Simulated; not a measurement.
## Br_P in BP (F-43m), charge −1

Wanted: the geometry of Br_P at charge −1 in BP (F-43m), and the states that it brings. We take a cell of 54 host atoms with 1 P taken out and 1 Br put in.

Method: plane-wave PAW DFT, r2SCAN; relaxation and single points of a defect supercell at fixed charge in a uniform background.

**1. The starting structure**

The cell holds 54 atoms: 27 B, 26 P and 1 Br. Cell: a = 9.623 Å, b = 9.623 Å, c = 9.623 Å, α = 60.0°, β = 60.0°, γ = 60.0°. It derives from BP (space group F-43m). Nearest the centre at fractional (0.250, 0.583, 0.583): Br10 at 0.00 Å, B35 at 1.96 Å, B29 at 1.96 Å, B17 at 1.96 Å, B33 at 1.96 Å, P28 at 3.21 Å, P14 at 3.21 Å, P6 at 3.21 Å. The cell carries charge −1.

The host's dielectric constants go in as inputs: 9.31 for the electrons alone, 9.42 with the ions, computed on the host (DFPT, PBEsol, on the r2SCAN cell), and a cell off the functional's own equilibrium shifts the ionic part.

The cell's shortest repeat is 9.6 Å.

The run is spin-polarised, with the moment locked to 1 μB.

**2. Geometry, r2SCAN**

Random displacements of about 0.05 Å break the site symmetry at the start, so that the relaxation can reach a distorted minimum if there is one. Forces are taken on a 2×2×2 shifted mesh. The cell holds 1 electron more than the neutral one, with a uniform background that keeps it neutral on the whole. The electron count is odd, so at least one spin is unpaired; this run locks the moment at 1 μB.

The input, qm1_M1.relax/input.yaml:

```yaml
crystal:
  lattice:
    - [0.0, 6.80455623, 6.80455623]
    - [6.80455623, 0.0, 6.80455623]
    - [6.80455623, 6.80455623, 0.0]
  atoms:
    - { symbol: B, position: [0.0, 0.0, 0.0] }
    - { symbol: P, position: [0.25, 0.25, 0.25] }
    - { symbol: B, position: [0.0, 0.0, 0.33333333] }
    - { symbol: P, position: [0.25, 0.25, 0.58333333] }
    - { symbol: B, position: [0.0, 0.0, 0.66666667] }
    - { symbol: P, position: [0.25, 0.25, 0.91666667] }
    - { symbol: B, position: [0.0, 0.33333333, 0.0] }
    - { symbol: P, position: [0.25, 0.58333333, 0.25] }
    - { symbol: B, position: [0.0, 0.33333333, 0.33333333] }
    - { symbol: Br, position: [0.25, 0.58333333, 0.58333333] }
    - { symbol: B, position: [0.0, 0.33333333, 0.66666667] }
    - { symbol: P, position: [0.25, 0.58333333, 0.91666667] }
    - { symbol: B, position: [0.0, 0.66666667, 0.0] }
    - { symbol: P, position: [0.25, 0.91666667, 0.25] }
    - { symbol: B, position: [0.0, 0.66666667, 0.33333333] }
    - { symbol: P, position: [0.25, 0.91666667, 0.58333333] }
    - { symbol: B, position: [0.0, 0.66666667, 0.66666667] }
    - { symbol: P, position: [0.25, 0.91666667, 0.91666667] }
    - { symbol: B, position: [0.33333333, 0.0, 0.0] }
    - { symbol: P, position: [0.58333333, 0.25, 0.25] }
    - { symbol: B, position: [0.33333333, 0.0, 0.33333333] }
    - { symbol: P, position: [0.58333333, 0.25, 0.58333333] }
    - { symbol: B, position: [0.33333333, 0.0, 0.66666667] }
    - { symbol: P, position: [0.58333333, 0.25, 0.91666667] }
    - { symbol: B, position: [0.33333333, 0.33333333, 0.0] }
    - { symbol: P, position: [0.58333333, 0.58333333, 0.25] }
    - { symbol: B, position: [0.33333333, 0.33333333, 0.33333333] }
    - { symbol: P, position: [0.58333333, 0.58333333, 0.58333333] }
    - { symbol: B, position: [0.33333333, 0.33333333, 0.66666667] }
    - { symbol: P, position: [0.58333333, 0.58333333, 0.91666667] }
    - { symbol: B, position: [0.33333333, 0.66666667, 0.0] }
    - { symbol: P, position: [0.58333333, 0.91666667, 0.25] }
    - { symbol: B, position: [0.33333333, 0.66666667, 0.33333333] }
    - { symbol: P, position: [0.58333333, 0.91666667, 0.58333333] }
    - { symbol: B, position: [0.33333333, 0.66666667, 0.66666667] }
    - { symbol: P, position: [0.58333333, 0.91666667, 0.91666667] }
    - { symbol: B, position: [0.66666667, 0.0, 0.0] }
    - { symbol: P, position: [0.91666667, 0.25, 0.25] }
    - { symbol: B, position: [0.66666667, 0.0, 0.33333333] }
    - { symbol: P, position: [0.91666667, 0.25, 0.58333333] }
    - { symbol: B, position: [0.66666667, 0.0, 0.66666667] }
    - { symbol: P, position: [0.91666667, 0.25, 0.91666667] }
    - { symbol: B, position: [0.66666667, 0.33333333, 0.0] }
    - { symbol: P, position: [0.91666667, 0.58333333, 0.25] }
    - { symbol: B, position: [0.66666667, 0.33333333, 0.33333333] }
    - { symbol: P, position: [0.91666667, 0.58333333, 0.58333333] }
    - { symbol: B, position: [0.66666667, 0.33333333, 0.66666667] }
    - { symbol: P, position: [0.91666667, 0.58333333, 0.91666667] }
    - { symbol: B, position: [0.66666667, 0.66666667, 0.0] }
    - { symbol: P, position: [0.91666667, 0.91666667, 0.25] }
    - { symbol: B, position: [0.66666667, 0.66666667, 0.33333333] }
    - { symbol: P, position: [0.91666667, 0.91666667, 0.58333333] }
    - { symbol: B, position: [0.66666667, 0.66666667, 0.66666667] }
    - { symbol: P, position: [0.91666667, 0.91666667, 0.91666667] }
  host:
    repeats: [3, 3, 3]
    atoms:
      - { symbol: B, position: [0.0, 0.0, 0.0] }
      - { symbol: P, position: [0.75, 0.75, 0.75] }
total_charge: -1
basis:
  ecutwfc: 500
  xc_grid: 2
hamiltonian:
  xc: r2scan
  pseudopotentials: { kind: paw, paw: { folder: soft_1 } }
kpoints:
  mp_grid: { grid: [2, 2, 2], shift: [0.5, 0.5, 0.5] }
magnetization:
  spin_polarized: true
  initial_magnetization: 1
  spin_locking: { lock_magnetization: hard }
scf:
  occupations: { method: fixed }
  max_iter: 100
output:
  forces: true
  charged_corrections:
    epsilon: 9.31
    static_epsilon: 9.42
    defect_position: [0.25, 0.583333, 0.583333]
relax:
  f_tol: 0.02
  max_steps: 80
  random_displacement: { amplitude: 0.05, seed: 2649 }
checkpoint:
  write: "../qm1_M1.relax.run"
  compress: false
  write_wavefunctions: true
  write_every: 100000
```

Launch:

```console
$ dft run input.yaml --threads 4 --pin off --max-ram 7536MiB --backend cpu --events-out ev --progress --plain --runs-dir out
```

Numbers of over 12 decimals in the logs are rounded to 6 here.

The program printed:

```text
[... repeated set-up lines and file paths are left out, and long positions are rounded to six places ...]
Warning: This run holds its total moment fixed (magnetization.spin_locking.lock_magnetization: hard) and mixes its density by anderson or broyden (scf.mixing.algorithm, typed or taken by auto). [...]
Engine: dft, aarch64-unknown-linux-gnu
Pseudopotentials: kind: paw
Pseudopotential: B, paw, valence charge 3, recommended cutoff 500 eV (meta_gga), soft_1/B.paw
Pseudopotential: P, paw, valence charge 5, recommended cutoff 500 eV (meta_gga), soft_1/P.paw
Pseudopotential: Br, paw, valence charge 7, recommended cutoff 500 eV (meta_gga), soft_1/Br.paw
Functional definition: r2SCAN
  parameter k0 = 0.174
  parameter k1 = 0.065
  parameter a1 = 4.9479
  exchange = r2scan_x(k0 = k0, k1 = k1, a1 = a1)
  correlation = r2scan_c
Crystal: 54 atoms, lattice volume = 630.129 Å³
Basis set: ecut = 500 eV, 16049 PW (Γ), exchange–correlation on 144×144×144 points (8 copies of the dense FFT grid, shifted against one another)
Bands: 164, of which v1, the nominal top of the filled ones, is band 110 counted from 1 (109 counted from 0)
Symmetry: 1 space group operations
k-points: 4 of 8 (time reversal used)
Non-local potential: B, projectors of the file, l = 0: 2, l = 1: 2, l = 2: 1
Non-local potential: P, projectors of the file, l = 0: 2, l = 1: 2, l = 2: 1
Non-local potential: Br, projectors of the file, l = 0: 2, l = 1: 2, l = 2: 2
PAW form: soft (Blöchl's): semilocal exchange-correlation on the pseudo side does not see the compensation charge
PAW frozen core: B, regenerated for the run's functional (the file was generated under x = pbe(κ = 0.804, μ = 0.219515), c = pbe(β = 0.066725))
PAW frozen core: P, regenerated for the run's functional (the file was generated under x = pbe(κ = 0.804, μ = 0.219515), c = pbe(β = 0.066725))
PAW frozen core: Br, regenerated for the run's functional (the file was generated under x = pbe(κ = 0.804, μ = 0.219515), c = pbe(β = 0.066725))
PAW one-centre angular grid: B, 302 points (default); XC on 223 of its mesh's 2233 points in the sphere
PAW one-centre angular grid: P, 302 points (default); XC on 160 Gauss nodes
PAW one-centre angular grid: Br, 302 points (default); XC on 160 Gauss nodes
Initial density: superposition of atomic densities (chi_scale 0.1, normalization cell, long waves kept (reshape's long-wave potential 0.28 eV rms))
Starting moments: Σ|m| = 1 μB on 54 of 54 sites
Initial wavefunctions: pseudopotential atomic-orbital guess
Functional: x = r2scan, c = r2scan; τ floored in thin density (d = 2e-4 eV/Å³)
SCF iter   1: F=—  HF=-26781.263836 eV  |F-HF|=—  |Δ(HF+E_count)|=         —  Δρ=4.43e-2 (↑4.39e-2 ↓4.43e-2)  dr2=7.83e1  dr2_τ=1.49e0  dr2_m=1.73e-3  M=1.000 μB ∫|m|=1.000 μB  β_m=1.20  ethr=3.10e-3  ⟨swp⟩=5.8  Hψ=4674  notcnv=0  defer=406
preconditioner: auto → Resta (q_TF=auto, 2.288 Å⁻¹)  ε∞=4.5  [insulator: Δε(μ)=0.009 eV  Ē_g=11.780 eV  n_scr=136 (ndim 8)  ℏωp=21.9 eV  f_vac=0.000  ε∞_Penn≈4.5]
spin=Collinear: Resta preconditioning applied to the charge; magnetization (m = ρ↑ − ρ↓) channel mixes plain (no charge-response kernel on spin).
SCF iter   2: F=—  HF=-26769.959082 eV  |F-HF|=—  |Δ(HF+E_count)|=    1.13e1  Δρ=3.01e-2 (↑3.00e-2 ↓3.01e-2)  dr2=3.18e1  dr2_τ=5.04e-2  dr2_m=1.52e-3  M=1.000 μB ∫|m|=1.007 μB  β_m=1.20  ethr=3.10e-3  ⟨swp⟩=3.0  Hψ=2346  notcnv=0  defer=401  κ⁻¹=1.0e0(r=1)
SCF iter   3: F=—  HF=-26764.201657 eV  |F-HF|=—  |Δ(HF+E_count)|=    5.76e0  Δρ=1.12e-2 (↑1.12e-2 ↓1.10e-2)  dr2=3.17e0  dr2_τ=1.67e-2  dr2_m=3.95e-3  M=1.000 μB ∫|m|=1.072 μB  β_m=1.20  ethr=3.10e-3  ⟨swp⟩=5.0  Hψ=2761  notcnv=0  defer=408  κ⁻¹=3.9e-2(r=2)
SCF iter   4: F=—  HF=-26764.017734 eV  |F-HF|=—  |Δ(HF+E_count)|=   1.84e-1  Δρ=7.31e-3 (↑7.31e-3 ↓7.31e-3)  dr2=1.46e0  dr2_τ=5.89e-3  dr2_m=2.45e-4  M=1.000 μB ∫|m|=1.066 μB  β_m=1.20  ethr=1.45e-3  ⟨swp⟩=2.0  Hψ=1180  notcnv=0  defer=417  κ⁻¹=8.7e-3(r=3)
SCF iter   5: F=—  HF=-26763.949678 eV  |F-HF|=—  |Δ(HF+E_count)|=   6.81e-2  Δρ=1.86e-3 (↑1.86e-3 ↓1.78e-3)  dr2=2.41e-1  dr2_τ=9.63e-4  dr2_m=1.22e-3  M=1.000 μB ∫|m|=1.083 μB  β_m=1.20  ethr=6.65e-4  ⟨swp⟩=4.0  Hψ=1609  notcnv=0  defer=417  κ⁻¹=3.1e-4(r=4)
SCF iter   6: F=—  HF=-26763.948189 eV  |F-HF|=—  |Δ(HF+E_count)|=   1.49e-3  Δρ=1.57e-3 (↑1.57e-3 ↓1.56e-3)  dr2=1.06e-1  dr2_τ=5.28e-4  dr2_m=1.36e-4  M=1.000 μB ∫|m|=1.074 μB  β_m=1.20  ethr=1.10e-4  ⟨swp⟩=4.5  Hψ=2103  notcnv=0  defer=420  κ⁻¹=2.1e-4(r=5)
SCF iter   7: F=—  HF=-26763.937473 eV  |F-HF|=—  |Δ(HF+E_count)|=   1.07e-2  Δρ=4.65e-4 (↑4.65e-4 ↓4.62e-4)  dr2=5.56e-3  dr2_τ=9.67e-5  dr2_m=1.39e-5  M=1.000 μB ∫|m|=1.060 μB  β_m=1.20  ethr=4.82e-5  ⟨swp⟩=4.0  Hψ=1978  notcnv=0  defer=420  κ⁻¹=9.0e-5(r=6)
SCF iter   8: F=—  HF=-26763.938217 eV  |F-HF|=—  |Δ(HF+E_count)|=   7.44e-4  Δρ=2.71e-4 (↑2.71e-4 ↓2.70e-4)  dr2=8.81e-4  dr2_τ=2.59e-5  dr2_m=3.87e-6  M=1.000 μB ∫|m|=1.063 μB  β_m=1.20  ethr=2.54e-6  ⟨swp⟩=3.1  Hψ=1655  notcnv=0  defer=420  κ⁻¹=9.4e-6(r=7)
SCF iter   9: F=—  HF=-26763.938720 eV  |F-HF|=—  |Δ(HF+E_count)|=   5.04e-4  Δρ=1.01e-4 (↑9.87e-5 ↓1.01e-4)  dr2=1.58e-4  dr2_τ=2.20e-6  dr2_m=1.49e-6  M=1.000 μB ∫|m|=1.066 μB  β_m=1.20  ethr=4.02e-7  ⟨swp⟩=2.4  Hψ=1809  notcnv=0  defer=420  κ⁻¹=1.4e-6(r=8)
SCF iter  10: F=—  HF=-26763.938798 eV  |F-HF|=—  |Δ(HF+E_count)|=   7.76e-5  Δρ=2.59e-5 (↑2.35e-5 ↓2.59e-5)  dr2=1.47e-5  dr2_τ=2.35e-7  dr2_m=3.08e-7  M=1.000 μB ∫|m|=1.065 μB  β_m=1.20  ethr=7.22e-8  ⟨swp⟩=2.4  Hψ=1856  notcnv=0  defer=420  κ⁻¹=7.1e-7(r=8)
SCF iter  11: F=—  HF=-26763.938802 eV  |F-HF|=—  |Δ(HF+E_count)|=   4.20e-6  Δρ=9.66e-6 (↑9.66e-6 ↓9.60e-6)  dr2=1.87e-6  dr2_τ=5.64e-8  dr2_m=5.81e-8  M=1.000 μB ∫|m|=1.064 μB  β_m=1.20  ethr=4.57e-9  ⟨swp⟩=5.4  Hψ=3733  notcnv=0  κ⁻¹=7.0e-7(r=8)
SCF iter  12: F=-26763.938801 eV  HF=-26763.938802 eV  |F-HF|=5.58e-7  |Δ(HF+E_count)|=   5.45e-7  Δρ=5.02e-6 (↑4.80e-6 ↓5.02e-6)  dr2=5.06e-7  dr2_τ=2.03e-8  dr2_m=1.10e-8  M=1.000 μB ∫|m|=1.064 μB  ethr=8.52e-10  ⟨swp⟩=4.0  Hψ=3108  notcnv=0
SCF 1 converged in 12 iterations: F = -26763.938801 eV  dr2 = 5.06e-7
  greatest PAW one-centre occupation: 0.943 electrons in one spin orbital (limit 2), on the Br atom at site 9 (counted from 0), in its partial waves of l = 0
relax step   1: F+E_penalty+E_count = -26763.93880100 eV  Δ(F+E_penalty+E_count) = +0.000e0 eV  max|allowed force component| = 3.292e0 eV/Å  Δτ_max = 0.0000 Å  (12 SCF iters, dr2 threshold 1.00e-5 eV, accepted)
[... the SCF cycles and remarks between the steps are left out from here to the last step ...]
[...]
SCF iter   2: F=—  HF=-26767.537951 eV  |F-HF|=—  |Δ(HF+E_count)|=   2.02e-4  Δρ=3.75e-5 (↑3.75e-5 ↓3.67e-5)  dr2=2.92e-5  dr2_τ=6.46e-8  dr2_m=4.26e-8  M=1.000 μB ∫|m|=1.140 μB  β_m=1.20  ethr=2.62e-8  ⟨swp⟩=2.0  Hψ=1928  notcnv=0  defer=417  κ⁻¹=1.0e0(r=1)
SCF iter   3: F=—  HF=-26767.537946 eV  |F-HF|=—  |Δ(HF+E_count)|=   4.32e-6  Δρ=1.82e-5 (↑1.78e-5 ↓1.82e-5)  dr2=5.97e-6  dr2_τ=1.51e-8  dr2_m=2.18e-8  M=1.000 μB ∫|m|=1.141 μB  β_m=1.20  ethr=1.33e-8  ⟨swp⟩=2.5  Hψ=1670  notcnv=0  defer=417  κ⁻¹=2.3e-1(r=2)
SCF iter   4: F=—  HF=-26767.537946 eV  |F-HF|=—  |Δ(HF+E_count)|=   4.54e-7  Δρ=4.93e-6 (↑4.93e-6 ↓4.91e-6)  dr2=4.91e-7  dr2_τ=1.46e-9  dr2_m=9.30e-9  M=1.000 μB ∫|m|=1.141 μB  β_m=1.20  ethr=2.72e-9  ⟨swp⟩=2.0  Hψ=1582  notcnv=0  defer=417  κ⁻¹=9.3e-3(r=3)
SCF iter   5: F=—  HF=-26767.537946 eV  |F-HF|=—  |Δ(HF+E_count)|=   8.33e-8  Δρ=2.22e-6 (↑2.14e-6 ↓2.22e-6)  dr2=8.17e-8  dr2_τ=4.51e-10  dr2_m=2.65e-9  M=1.000 μB ∫|m|=1.140 μB  β_m=1.20  ethr=4.57e-11  ⟨swp⟩=3.4  Hψ=4375  notcnv=0  κ⁻¹=2.4e-3(r=4)
SCF iter   6: F=—  HF=-26767.537946 eV  |F-HF|=—  |Δ(HF+E_count)|=   2.84e-8  Δρ=1.20e-6 (↑1.11e-6 ↓1.20e-6)  dr2=2.29e-8  dr2_τ=8.91e-11  dr2_m=6.34e-10  M=1.000 μB ∫|m|=1.140 μB  β_m=1.20  ethr=3.73e-11  ⟨swp⟩=4.2  Hψ=2987  notcnv=0  κ⁻¹=5.1e-4(r=5)
SCF iter   7: F=-26767.537946 eV  HF=-26767.537946 eV  |F-HF|=1.64e-9  |Δ(HF+E_count)|=   1.06e-8  Δρ=4.64e-7 (↑4.57e-7 ↓4.64e-7)  dr2=3.72e-9  dr2_τ=2.07e-11  dr2_m=1.47e-10  M=1.000 μB ∫|m|=1.140 μB  ethr=1.05e-11  ⟨swp⟩=4.4  Hψ=3083  notcnv=0
SCF 9 converged in 7 iterations: F = -26767.537946 eV  dr2 = 3.72e-9
relax step   9: F+E_penalty+E_count = -26767.53794613 eV  Δ(F+E_penalty+E_count) = -1.390e-4 eV  max|allowed force component| = 4.065e-3 eV/Å  Δτ_max = 0.0018 Å  (7 SCF iters, accepted)
NSCF: frozen V_eff on 4 k-points
the band table was solved once a step of the walk had ended and its energy, with any forces and stress, was formed, with the checks that follow a solve (7961 applications of the Hamiltonian). They found nothing against the state; [...]
iter 1 solved again at ethr=1.70e-12 eV; its pass at ethr=3.10e-3 eV (dr2=3.73e-9 eV) is discarded
SCF iter   1: F=—  HF=-26767.537946 eV  |F-HF|=—  |Δ(HF+E_count)|=         —  Δρ=4.64e-7 (↑4.58e-7 ↓4.64e-7)  dr2=3.72e-9  dr2_τ=2.07e-11  dr2_m=1.48e-10  M=1.000 μB ∫|m|=1.140 μB  β_m=1.20  ethr=1.70e-12  ⟨swp⟩=2.5  Hψ=4535  notcnv=0
SCF iter   2: F=-26767.537946 eV  HF=-26767.537946 eV  |F-HF|=9.39e-10  |Δ(HF+E_count)|=   1.30e-9  Δρ=3.33e-7 (↑3.33e-7 ↓3.29e-7)  dr2=2.05e-9  dr2_τ=8.87e-12  dr2_m=1.12e-11  M=1.000 μB ∫|m|=1.140 μB  ethr=1.70e-12  ⟨swp⟩=2.5  Hψ=2225  notcnv=0
SCF 10 converged in 2 iterations: F = -26767.537946 eV  dr2 = 2.05e-9
NSCF: frozen V_eff on 4 k-points
the band table was solved once a step of the walk had ended and its energy, with any forces and stress, was formed, with the checks that follow a solve (4891 applications of the Hamiltonian). They found nothing against the state; [...]
SCF converged after 2 iterations
Stability not checked: this state was not tested for a lower state beside it, because the mixer in use, unlike msr1, does not test its closes by its own steps (another_mixer; see scf.mixing.algorithm and scf.lower_state_search)
Magnetization: 1.0000 μB (110.0000 up, 109.0000 down)
Absolute magnetization: 1.1431 μB (∫|ρ↑−ρ↓|, with the PAW one-centre terms)
Spin contamination: 0.0107 ħ² per cell (⟨S²⟩ above its minimum at these occupations)
Per-site moments (μB) at R_I (Å): [(0.0019933, 0.808898), (0.000869056, 0.810487), (0.00270197, 0.808929), [... 51 left out ...]
Free energy (F): -26767.537946 eV
Harris-Foulkes:  -26767.537946 eV  (|F-HF|=9.39e-10)
Internal energy: -26767.537946 eV  (E = F + TS)
E sigma→0 (E₀):  -26767.537946 eV
Fermi energy:    10.771730 (↑ 10.771730, ↓ 10.747157) eV
--- Per-component energies (eV) ---
  E_band       = 527.664763
  E_kinetic    = 3349.965866
  E_local      = -1709.935694  (includes V_loc(G=0)·N_el)
  E_nonlocal   = 1076.708500
  E_hartree    = 482.405108
  E_xc         = -2869.907028
  E_vxc        = -3016.585883  (∫ρ·V_xc dr)
  E_paw        = -19204.121264  (= ΣΔE_a)
  E_vpaw       = -274.609838  (= ΣTr[D̂ρ^β])
  E_aug_tail   = 0.000007  (compensation charges beyond the density's cutoff)
  E_vtau       = 137.311611  (kinetic-family band-sum trace: ∫τ·v_τ [+ j·A + Jᵃ·Aᵃ] dr)
  E_ewald      = -7889.635408
  E_core_change = -3.018032  (= ΣΔE_core)
  E_smearing   = -0.000000  (= −TS)
  E_closure    = -0.000000  (closes the sum)
  E_deformation_potential = -16.299266  (in the stress; not in F)
  Σ components = -26767.537946   (vs F -26767.537946, Δ=0.00e0)
--- Forces (eV/Å), atoms counted from 1 ---
  atom   1  B      0.00027793     0.00021087     0.00061218
  atom   2  P     -0.00005969    -0.00032894    -0.00031323
  [... 5 atoms left out ...]
  atom   8  P      0.00156995     0.00130329    -0.00158105
  [... 1 atom left out ...]
  atom  10  Br     0.00171002     0.00003354    -0.00314218
  [... 3 atoms left out ...]
  atom  14  P     -0.00119765    -0.00012901    -0.00036495
  [... 1 atom left out ...]
  atom  16  P     -0.00115289    -0.00177911    -0.00062041
  atom  17  B     -0.00084239     0.00115592     0.00091699
  [... 4 atoms left out ...]
  atom  22  P     -0.00036598     0.00007301    -0.00134806
  [... 3 atoms left out ...]
  atom  26  P     -0.00020324    -0.00078130    -0.00031121
  [... 2 atoms left out ...]
  atom  29  B      0.00037789    -0.00076576     0.00012315
  [... 3 atoms left out ...]
  atom  33  B     -0.00008605     0.00005059     0.00026848
  [... 1 atom left out ...]
  atom  35  B      0.00403026     0.00195384     0.00224657
  [... 19 atoms left out ...]
  max |Σ_I F_I| component: 3.83e-3 eV/Å
--- Charged-cell corrections in eV (Makov–Payne, q = -1.000 e, ε = 9.420) ---
  F (periodic)     = -26767.537946  (uncorrected; the corrections below are reported, never added to it)
  E_corr1          = +0.257494  (monopole, q²α_M/2εL)
  F Makov-Payne    = -26767.280452  (F + E_corr1; no measured alignment; for a localised charge, not one spread in a band: unchecked)
  no potential alignment in this run, which stands beside a crystal: run the host's input off dft write-host-input, and read the two finished runs by dft place-levels (neither reads a slab, a wire or a sheet, whose cell leaves a vacuum)
--- Band table (eV; the first three rows and the last of 8) ---
  k-point 0 ↑: bands = ["-9.1067", "-6.7505", "-5.8121", "-5.2666", [... 156 left out ...] "15.8102", "15.8102", "16.6431", "16.6431"]
  k-point 1 ↑: bands = ["-9.1017", "-6.4892", "-6.1316", "-5.7949", [... 156 left out ...] "15.6622", "15.7991", "15.8650", "15.8959"]
  [... further k-points left out ...]
--- Relaxed structure (9 steps of the walk, 9 accepted, 0 SCFs on fresh bases) ---
  F+E_penalty+E_count = -26767.53794613 eV   max|allowed force component| = 4.065e-3 eV/Å
  atoms:
    - { symbol: B, position: [-0.000196, 0.000907, -0.000266] }
    - { symbol: P, position: [0.250287, 0.250666, 0.249499] }
    [... 5 atoms left out ...]
    - { symbol: P, position: [0.250555, 0.584497, 0.245696] }
    [... 1 atom left out ...]
    - { symbol: Br, position: [0.241351, 0.575265, 0.574029] }
    [... 3 atoms left out ...]
    - { symbol: P, position: [0.249841, 0.919702, 0.247739] }
    [... 1 atom left out ...]
    - { symbol: P, position: [0.250457, 0.918080, 0.583234] }
    - { symbol: B, position: [-0.033982, 0.679275, 0.678089] }
    [... 4 atoms left out ...]
    - { symbol: P, position: [0.585764, 0.248913, 0.582609] }
    [... 3 atoms left out ...]
    - { symbol: P, position: [0.585759, 0.583786, 0.247735] }
    [... 2 atoms left out ...]
    - { symbol: B, position: [0.345327, 0.299986, 0.678080] }
    [... 3 atoms left out ...]
    - { symbol: B, position: [0.345309, 0.679250, 0.298831] }
    [... 1 atom left out ...]
    - { symbol: B, position: [0.348177, 0.682103, 0.680942] }
    [... 19 atoms left out ...]
```

Wall time 9.5 min (4 threads of Arm Neoverse V1, shared host); peak memory 3.6 GiB; 37 min of CPU time.

The steps of the relaxation:

| step | energy less that of the first step (eV) | largest force component (eV/Å) |
| --- | --- | --- |
| 1 | 0.0000 | 3.2915 |
| 2 | -2.3438 | 1.8765 |
| 3 | -3.3112 | 0.6459 |
| 4 | -3.5078 | 0.8433 |
| 5 | -3.5556 | 0.4187 |
| 6 | -3.5829 | 0.3690 |
| 7 | -3.5983 | 0.0433 |
| 8 | -3.5990 | 0.0241 |
| 9 | -3.5991 | 0.0041 |

The atoms that moved most (Å, from the sites as typed, ahead of the random displacement, the mean shift of all atoms taken out):

| atom | dx | dy | dz | length |
| --- | --- | --- | --- | --- |
| B35 | 0.202 | 0.202 | 0.202 | 0.350 |
| B17 | 0.163 | -0.150 | -0.149 | 0.267 |
| B29 | -0.149 | 0.163 | -0.149 | 0.267 |
| B33 | -0.149 | -0.149 | 0.163 | 0.267 |
| Br10 | -0.118 | -0.118 | -0.118 | 0.205 |
| P8 | -0.022 | -0.022 | 0.008 | 0.031 |
| P46 | 0.008 | -0.022 | -0.021 | 0.031 |
| P4 | -0.022 | 0.008 | -0.021 | 0.031 |

The largest force component ends at 0.0041 eV/Å, within the tolerance of 0.02 eV/Å. The energy fell by 3.60 eV, counted from the randomly displaced start.

Neighbours of Br10 at the end:

| atom | distance (Å) |
| --- | --- |
| B33 | 2.172 |
| B29 | 2.173 |
| B17 | 2.173 |
| B35 | 2.519 |
| P8 | 3.073 |
| P4 | 3.074 |
| P46 | 3.074 |
| P26 | 3.234 |
| P14 | 3.234 |
| P22 | 3.234 |
| P52 | 3.234 |
| P6 | 3.235 |
| P48 | 3.235 |

(Part 1 of 2 ends here.)

[Logs are printed without paths, hosts, clocks, repeated set-up lines and the standing remarks that a program may print on its own settings, such as how far it seeks lower states.]

[Hosts, paths, dates, database ids (printed as entryN), source tags and the programs' standing remarks are cut or masked in the printed files.]

[A defect's name tells the site on which it was built; relaxed atoms can leave that site.]

[For some hosts the program warned that the k-mesh of the response run may be too coarse for force constants and the static dielectric constant; such warnings are not shown here.]
